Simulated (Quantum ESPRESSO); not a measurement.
# Band extrema and thermoelectric coefficients of CaF2 (Fluorite), part 3 of 4

Aim: where do the bands of CaF2 (Fluorite) have their extrema, how heavy are electrons and holes, and what Seebeck coefficient follows?

Quantum ESPRESSO 7.5; DFT LDA, scalar-relativistic, plane waves, PseudoDojo norm-conserving pseudopotentials.

So far. Step 2 (A first look on a coarse mesh): The cell starts stretched (-6.7 GPa), and the mesh shows a gap of 6.95 eV. Step 3 (Ground state): At this level the gap is 6.95 eV on the k-mesh of the self-consistent run, which can miss the band edges.

## Step 4: Bands over the whole zone

A mesh of 18×18×18 points at fixed density shows where the extrema lie and feeds the interpolation.

Contents of nscf.in:

```
 &control
  verbosity = 'high'
    calculation='nscf',
    prefix='x',
    outdir='./tmp',
    pseudo_dir='./pseudo',
 /
 &system
  nbnd = 21
    ibrav=0,
    nat=3,
    ntyp=2,
    ecutwfc=84.0,
    occupations='fixed',
 /
 &electrons
  diago_full_acc = .true.
  diago_thr_init = 1.0d-9
    conv_thr=1.0d-12,
    mixing_beta=0.7,
    electron_maxstep=100,
 /
ATOMIC_SPECIES
 Ca     40.0780  Ca.upf
 F      18.9984  F.upf
CELL_PARAMETERS angstrom
     0.000000000    2.731000000    2.731000000
     2.731000000    0.000000000    2.731000000
     2.731000000    2.731000000    0.000000000
ATOMIC_POSITIONS crystal
 Ca     0.000000000   0.000000000   0.000000000
 F      0.250000000   0.250000000   0.250000000
 F      0.750000000   0.750000000   0.750000000
K_POINTS automatic
 18 18 18 0 0 0
```

On the command line:

```bash
$ OMP_NUM_THREADS=1 mpirun -n 8 pw.x -nk 8 -in nscf.in > nscf.out
```

Output:

```text
[banner, memory and clock lines left out]
Program PWSCF v.7.5

     Atomic positions and unit cell read from directory:
     ./tmp/x.save/

     Message from routine setup:
     using ibrav=0 with symmetry is DISCOURAGED, use correct ibrav instead

     G-vector sticks info

     bravais-lattice index     =            0
     lattice parameter (alat)  =       7.2985  a.u.
     unit-cell volume          =     274.9107 (a.u.)^3
     number of atoms/cell      =            3
     number of atomic types    =            2
     number of electrons       =        24.00
     number of Kohn-Sham states=           21
     kinetic-energy cutoff     =      84.0000  Ry
     charge density cutoff     =     336.0000  Ry
     Exchange-correlation= SLA  PW   NOGX NOGC
                           (   1   4   0   0   0   0   0)

     celldm(1)=   7.298533  celldm(2)=   0.000000  celldm(3)=   0.000000
     celldm(4)=   0.000000  celldm(5)=   0.000000  celldm(6)=   0.000000

     crystal axes: (cart. coord. in units of alat)
               a(1) = (   0.000000   0.707107   0.707107 )
               a(2) = (   0.707107   0.000000   0.707107 )
               a(3) = (   0.707107   0.707107   0.000000 )

     reciprocal axes: (cart. coord. in units 2 pi/alat)
               b(1) = ( -0.707107  0.707107  0.707107 )
               b(2) = (  0.707107 -0.707107  0.707107 )
               b(3) = (  0.707107  0.707107 -0.707107 )

     PseudoPot. # 1 for Ca read from file:
     ./pseudo/Ca.upf
     Pseudo is Norm-conserving + core correction, Zval = 10.0
     Using radial grid of 1724 points,  6 beta functions with:
                l(1) =   0
                l(2) =   0
                l(3) =   1
                l(4) =   1
                l(5) =   2
                l(6) =   2

     PseudoPot. # 2 for F  read from file:
     ./pseudo/F.upf
     Pseudo is Norm-conserving + core correction, Zval =  7.0
     Using radial grid of  824 points,  5 beta functions with:
                l(1) =   0
                l(2) =   0
                l(3) =   1
                l(4) =   1
                l(5) =   2

     atomic species   valence    mass     pseudopotential
     Ca               10.00    40.07800     Ca( 1.00)
     F                 7.00    18.99840     F ( 1.00)

     48 Sym. Ops., with inversion, found

   Cartesian axes

     site n.     atom                  positions (alat units)
         1        Ca     tau(   1) = (   0.0000000   0.0000000   0.0000000  )
         2        F      tau(   2) = (   0.3535534   0.3535534   0.3535534  )
         3        F      tau(   3) = (   1.0606602   1.0606602   1.0606602  )

   Crystallographic axes

     site n.     atom                  positions (cryst. coord.)
         1        Ca     tau(   1) = (  0.0000000  0.0000000  0.0000000  )
         2        F      tau(   2) = (  0.2500000  0.2500000  0.2500000  )
         3        F      tau(   3) = (  0.7500000  0.7500000  0.7500000  )

     number of k points=   195
                       cart. coord. in units 2pi/alat
        k(    1) = (   0.0000000   0.0000000   0.0000000), wk =   0.0003429
        k(    2) = (   0.0392837   0.0392837  -0.0392837), wk =   0.0027435
        k(    3) = (   0.0785674   0.0785674  -0.0785674), wk =   0.0027435
        k(    4) = (   0.1178511   0.1178511  -0.1178511), wk =   0.0027435
        k(    5) = (   0.1571348   0.1571348  -0.1571348), wk =   0.0027435
        k(    6) = (   0.1964186   0.1964186  -0.1964186), wk =   0.0027435
        [...]

                       cryst. coord.
        k(    1) = (   0.0000000   0.0000000   0.0000000), wk =   0.0003429
        k(    2) = (  -0.0000000  -0.0000000   0.0555556), wk =   0.0027435
        k(    3) = (  -0.0000000  -0.0000000   0.1111111), wk =   0.0027435
        k(    4) = (   0.0000000   0.0000000   0.1666667), wk =   0.0027435
        k(    5) = (  -0.0000000  -0.0000000   0.2222222), wk =   0.0027435
        k(    6) = (  -0.0000000  -0.0000000   0.2777778), wk =   0.0027435
        [...]

     Dense  grid:    28571 G-vectors     FFT dimensions: (  45,  45,  45)

     Dynamical RAM for                 wfc:       1.15 MB

     Dynamical RAM for     wfc (w. buffer):       1.15 MB

     Dynamical RAM for           str. fact:       0.87 MB

     Dynamical RAM for           local pot:       0.00 MB

     Dynamical RAM for          nlocal pot:       2.40 MB

     Dynamical RAM for                qrad:       2.94 MB

     Dynamical RAM for          rho,v,vnew:       3.39 MB

     Dynamical RAM for           G-vectors:       1.85 MB

     Dynamical RAM for          h,s,v(r/c):       0.08 MB

     Dynamical RAM for          <psi|beta>:       0.01 MB

     Dynamical RAM for                 psi:       2.29 MB

     Dynamical RAM for                hpsi:       2.29 MB

     Dynamical RAM for      wfcinit/wfcrot:       2.30 MB

     The potential is recalculated from file :
     ./tmp/x.save/charge-density

     Starting wfcs are   13 randomized atomic wfcs +    8 random wfcs

     Band Structure Calculation
     Davidson diagonalization with overlap

     Computing kpt #:     1  of    25 on this pool

     Computing kpt #:     2  of    25 on this pool

     Computing kpt #:     3  of    25 on this pool

     Computing kpt #:     4  of    25 on this pool

     Computing kpt #:     5  of    25 on this pool

     Computing kpt #:     6  of    25 on this pool

     Computing kpt #:     7  of    25 on this pool

     Computing kpt #:     8  of    25 on this pool

     Computing kpt #:     9  of    25 on this pool

     Computing kpt #:    10  of    25 on this pool

     Computing kpt #:    11  of    25 on this pool

     Computing kpt #:    12  of    25 on this pool

     Computing kpt #:    13  of    25 on this pool

     Computing kpt #:    14  of    25 on this pool

     Computing kpt #:    15  of    25 on this pool

     Computing kpt #:    16  of    25 on this pool

     Computing kpt #:    17  of    25 on this pool

     Computing kpt #:    18  of    25 on this pool

     Computing kpt #:    19  of    25 on this pool

     Computing kpt #:    20  of    25 on this pool

     Computing kpt #:    21  of    25 on this pool

     Computing kpt #:    22  of    25 on this pool

     Computing kpt #:    23  of    25 on this pool

     Computing kpt #:    24  of    25 on this pool

     Computing kpt #:    25  of    25 on this pool

     ethr =  1.00E-09,  avg # of iterations = 27.0

     End of band structure calculation

          k = 0.0000 0.0000 0.0000 (  3527 PWs)   bands (ev):

   -32.5396 -16.5091 -15.6919 -13.7196 -13.7196 -13.7196   0.8148   0.8148
     0.8148   2.7085   2.7085   2.7085   9.9147  12.0325  12.0325  14.1735
    14.1735  14.1735  19.4927  19.4927  19.4927

          k = 0.0393 0.0393-0.0393 (  3599 PWs)   bands (ev):

   -32.5385 -16.5197 -15.6998 -13.7210 -13.7210 -13.7037   0.8293   0.8293
     0.8418   2.6681   2.6935   2.6935   9.9991  12.0392  12.0392  14.1401
    14.1652  14.1652  19.3310  19.5610  19.5610

          k = 0.0786 0.0786-0.0786 (  3593 PWs)   bands (ev):

   -32.5353 -16.5479 -15.7251 -13.7250 -13.7250 -13.6573   0.8718   0.8718
     0.9194   2.5565   2.6500   2.6500  10.2382  12.0585  12.0585  14.0500
    14.1413  14.1413  18.9149  19.7613  19.7613

          k = 0.1179 0.1179-0.1179 (  3593 PWs)   bands (ev):

   -32.5305 -16.5855 -15.7702 -13.7310 -13.7310 -13.5848   0.9390   0.9390
     1.0373   2.3969   2.5823   2.5823  10.5944  12.0881  12.0881  13.9296
    14.1048  14.1048  18.3718  20.0801  20.0801

     [... levels at further points cut ...]
          k =-0.7071 0.3143-0.0000 (  3580 PWs)   bands (ev):

   -32.4913 -16.5912 -16.4446 -13.8350 -13.4111 -13.2688   0.6088   0.8390
     1.7967   2.0218   2.6785   2.8796  11.1871  12.6529  12.7455  12.9406
    13.8386  17.1809  17.9626  18.2915  18.6471

     highest occupied, lowest unoccupied level (ev):     2.9672    9.9147

     XML data file, pseudopotentials, collected wavefunctions
```

It took 11 s on 8 MPI ranks of Intel Xeon 6975P-C (Granite Rapids), shared host; peak memory 0.08 GiB; 88 s of CPU time.

Numbers from this step:

```yaml
gap_on_the_band_mesh: 6.948 eV
```

## Step 5: Curvature at the band edges

The curvature is taken from levels at small steps around each extremum, in 13 directions and at two step lengths.

bands.in, as its differences from nscf.in of step 4:

```diff
@@ -2,3 +2,3 @@
   verbosity = 'high'
-    calculation='nscf',
+    calculation='bands',
     prefix='x',
@@ -33,3 +33,12 @@
  F      0.750000000   0.750000000   0.750000000
-K_POINTS automatic
- 18 18 18 0 0 0
+K_POINTS crystal
+ 159
+   0.000000000  0.000000000  0.000000000 1
+   0.000000000  0.003477217  0.003477217 1
+   0.003477217  0.000000000  0.003477217 1
+   0.003477217  0.003477217  0.000000000 1
+   0.002458764  0.002458764  0.004917528 1
+  -0.002458764  0.002458764  0.000000000 1
+   0.002458764  0.004917528  0.002458764 1
+  -0.002458764  0.000000000  0.002458764 1
+      [... 151 more points cut here ...]
```

On the command line:

```bash
$ OMP_NUM_THREADS=1 mpirun -n 8 pw.x -nk 8 -in bands.in > bands.out
```

Output:

```text
[banner, memory and clock lines left out]
Program PWSCF v.7.5

     Atomic positions and unit cell read from directory:
     ./tmp/x.save/

     Message from routine setup:
     using ibrav=0 with symmetry is DISCOURAGED, use correct ibrav instead

     G-vector sticks info

     bravais-lattice index     =            0
     lattice parameter (alat)  =       7.2985  a.u.
     unit-cell volume          =     274.9107 (a.u.)^3
     number of atoms/cell      =            3
     number of atomic types    =            2
     number of electrons       =        24.00
     number of Kohn-Sham states=           21
     kinetic-energy cutoff     =      84.0000  Ry
     charge density cutoff     =     336.0000  Ry
     Exchange-correlation= SLA  PW   NOGX NOGC
                           (   1   4   0   0   0   0   0)

     celldm(1)=   7.298533  celldm(2)=   0.000000  celldm(3)=   0.000000
     celldm(4)=   0.000000  celldm(5)=   0.000000  celldm(6)=   0.000000

     crystal axes: (cart. coord. in units of alat)
               a(1) = (   0.000000   0.707107   0.707107 )
               a(2) = (   0.707107   0.000000   0.707107 )
               a(3) = (   0.707107   0.707107   0.000000 )

     reciprocal axes: (cart. coord. in units 2 pi/alat)
               b(1) = ( -0.707107  0.707107  0.707107 )
               b(2) = (  0.707107 -0.707107  0.707107 )
               b(3) = (  0.707107  0.707107 -0.707107 )

     PseudoPot. # 1 for Ca read from file:
     ./pseudo/Ca.upf
     Pseudo is Norm-conserving + core correction, Zval = 10.0
     Using radial grid of 1724 points,  6 beta functions with:
                l(1) =   0
                l(2) =   0
                l(3) =   1
                l(4) =   1
                l(5) =   2
                l(6) =   2

     PseudoPot. # 2 for F  read from file:
     ./pseudo/F.upf
     Pseudo is Norm-conserving + core correction, Zval =  7.0
     Using radial grid of  824 points,  5 beta functions with:
                l(1) =   0
                l(2) =   0
                l(3) =   1
                l(4) =   1
                l(5) =   2

     atomic species   valence    mass     pseudopotential
     Ca               10.00    40.07800     Ca( 1.00)
     F                 7.00    18.99840     F ( 1.00)

     48 Sym. Ops., with inversion, found

   Cartesian axes

     site n.     atom                  positions (alat units)
         1        Ca     tau(   1) = (   0.0000000   0.0000000   0.0000000  )
         2        F      tau(   2) = (   0.3535534   0.3535534   0.3535534  )
         3        F      tau(   3) = (   1.0606602   1.0606602   1.0606602  )

   Crystallographic axes

     site n.     atom                  positions (cryst. coord.)
         1        Ca     tau(   1) = (  0.0000000  0.0000000  0.0000000  )
         2        F      tau(   2) = (  0.2500000  0.2500000  0.2500000  )
         3        F      tau(   3) = (  0.7500000  0.7500000  0.7500000  )

     number of k points=   159
                       cart. coord. in units 2pi/alat
        k(    1) = (   0.0000000   0.0000000   0.0000000), wk =   0.0125786
        k(    2) = (   0.0049175  -0.0000000   0.0000000), wk =   0.0125786
        k(    3) = (  -0.0000000   0.0049175   0.0000000), wk =   0.0125786
        k(    4) = (  -0.0000000  -0.0000000   0.0049175), wk =   0.0125786
        k(    5) = (   0.0034772   0.0034772   0.0000000), wk =   0.0125786
        k(    6) = (   0.0034772  -0.0034772   0.0000000), wk =   0.0125786
        [...]

                       cryst. coord.
        k(    1) = (   0.0000000   0.0000000   0.0000000), wk =   0.0125786
        k(    2) = (   0.0000000   0.0034772   0.0034772), wk =   0.0125786
        k(    3) = (   0.0034772   0.0000000   0.0034772), wk =   0.0125786
        k(    4) = (   0.0034772   0.0034772  -0.0000000), wk =   0.0125786
        k(    5) = (   0.0024588   0.0024588   0.0049175), wk =   0.0125786
        k(    6) = (  -0.0024588   0.0024588  -0.0000000), wk =   0.0125786
        [...]

     Dense  grid:    28571 G-vectors     FFT dimensions: (  45,  45,  45)

     Dynamical RAM for                 wfc:       1.15 MB

     Dynamical RAM for     wfc (w. buffer):       1.15 MB

     Dynamical RAM for           str. fact:       0.87 MB

     Dynamical RAM for           local pot:       0.00 MB

     Dynamical RAM for          nlocal pot:       2.40 MB

     Dynamical RAM for                qrad:       2.94 MB

     Dynamical RAM for          rho,v,vnew:       3.39 MB

     Dynamical RAM for           G-vectors:       1.85 MB

     Dynamical RAM for          h,s,v(r/c):       0.08 MB

     Dynamical RAM for          <psi|beta>:       0.01 MB

     Dynamical RAM for                 psi:       2.29 MB

     Dynamical RAM for                hpsi:       2.29 MB

     Dynamical RAM for      wfcinit/wfcrot:       2.30 MB

     The potential is recalculated from file :
     ./tmp/x.save/charge-density

     Starting wfcs are   13 randomized atomic wfcs +    8 random wfcs

     Band Structure Calculation
     Davidson diagonalization with overlap

     Computing kpt #:     1  of    20 on this pool

     Computing kpt #:     2  of    20 on this pool

     Computing kpt #:     3  of    20 on this pool

     Computing kpt #:     4  of    20 on this pool

     Computing kpt #:     5  of    20 on this pool

     Computing kpt #:     6  of    20 on this pool

     Computing kpt #:     7  of    20 on this pool

     Computing kpt #:     8  of    20 on this pool

     Computing kpt #:     9  of    20 on this pool

     Computing kpt #:    10  of    20 on this pool

     Computing kpt #:    11  of    20 on this pool

     Computing kpt #:    12  of    20 on this pool

     Computing kpt #:    13  of    20 on this pool

     Computing kpt #:    14  of    20 on this pool

     Computing kpt #:    15  of    20 on this pool

     Computing kpt #:    16  of    20 on this pool

     Computing kpt #:    17  of    20 on this pool

     Computing kpt #:    18  of    20 on this pool

     Computing kpt #:    19  of    20 on this pool

     Computing kpt #:    20  of    20 on this pool

     ethr =  1.00E-09,  avg # of iterations = 26.3

     End of band structure calculation

          k = 0.0000 0.0000 0.0000 (  3527 PWs)   bands (ev):

   -32.5396 -16.5091 -15.6919 -13.7196 -13.7196 -13.7196   0.8148   0.8148
     0.8148   2.7085   2.7085   2.7085   9.9147  12.0325  12.0325  14.1735
    14.1735  14.1735  19.4927  19.4927  19.4927

          k = 0.0049-0.0000 0.0000 (  3527 PWs)   bands (ev):

   -32.5395 -16.5092 -15.6919 -13.7197 -13.7197 -13.7195   0.8148   0.8148
     0.8150   2.7081   2.7085   2.7085   9.9152  12.0324  12.0326  14.1733
    14.1734  14.1734  19.4923  19.4928  19.4928

          k =-0.0000 0.0049 0.0000 (  3527 PWs)   bands (ev):

   -32.5395 -16.5092 -15.6919 -13.7197 -13.7197 -13.7195   0.8148   0.8148
     0.8150   2.7081   2.7085   2.7085   9.9152  12.0324  12.0326  14.1733
    14.1734  14.1734  19.4923  19.4928  19.4928

          k =-0.0000-0.0000 0.0049 (  3527 PWs)   bands (ev):

   -32.5395 -16.5092 -15.6919 -13.7197 -13.7197 -13.7195   0.8148   0.8148
     0.8150   2.7081   2.7085   2.7085   9.9152  12.0324  12.0326  14.1733
    14.1734  14.1734  19.4923  19.4928  19.4928

     [... levels at further points cut ...]
          k =-0.6787-0.0284-0.0284 (  3555 PWs)   bands (ev):

   -32.4916 -16.8878 -16.0235 -13.8312 -13.8228 -12.9856   0.2029   1.2884
     1.2957   2.5914   2.5974   2.9546  10.8795  12.4364  12.9915  13.7880
    13.8189  15.8929  17.6348  19.2428  20.1218

     XML data file, pseudopotentials, collected wavefunctions
```

Wall time 9.7 s (8 MPI ranks); peak memory 0.08 GiB; 75 s of CPU time.

This step gave:

```
gap                             : 6.948 eV
least direct gap at the extrema : 7.206 eV
```

Principal masses from central differences at 0.008 and 0.03 1/Å; none where several bands meet, where no mass tensor could be fitted or where the gap at the point is too small for a parabola; 0.04 and 0.08 1/Å away from Γ, extrapolated to zero step, since the plane-wave count jumps with k. Band extrema:

```
      band  point  k1   k2   k3  valleys in the zone  degeneracy  E - E_VBM (eV)  direct gap there (eV)  m1 (m_e)  m2 (m_e)  m3 (m_e)  DOS mass of one valley (m_e)  conductivity mass (m_e)  non-parabolicity (1/eV)
conduction      Γ   0    0    0                    1           1           6.948                  7.206     0.545     0.545     0.545                         0.545                    0.545                        -
conduction      X   0  0.5  0.5                    3           1           7.899                  7.899      1.55      1.87      1.87                          1.75                     1.75                        -
   valence      X   0  0.5  0.5                    3           1               0                  7.899     0.783      7.24      7.24                          3.45                     1.93                        -
```

Cartesian directions of the cell. Directional masses, by row:

```
      band  point  branch from the edge  offset from the edge (eV)  m along 100 (m_e)  m along 010 (m_e)  m along 001 (m_e)  m along 110 (m_e)  m along 101 (m_e)  m along 011 (m_e)  m along 111 (m_e)
conduction      Γ                     1                          0              0.545              0.545              0.545              0.545              0.545              0.545              0.545
conduction      X                     1                          0               1.55               1.87               1.87                1.7                1.7               1.87               1.75
   valence      X                     1                          0              0.783               7.24               7.24               1.41               1.41               7.24               1.93
```

Band alignment, in eV, zero at the valence-band maximum:

```
              energy (eV)
conduction Γ         6.95
conduction X         7.90
   valence X         0.00
```

The refined gap is 6.948 eV, within a few meV of the value on the ground-state mesh.

[end of part 3 of 4]

[Launcher and loader lines and one remark on files are left out of these logs.]

[Logs are printed without paths, hosts, clocks, repeated set-up lines and the standing remarks that a program may print on its own settings, such as how far it seeks lower states.]

[Hosts, paths, dates, database ids (printed as entryN), source tags and the programs' standing remarks are cut or masked in the printed files.]
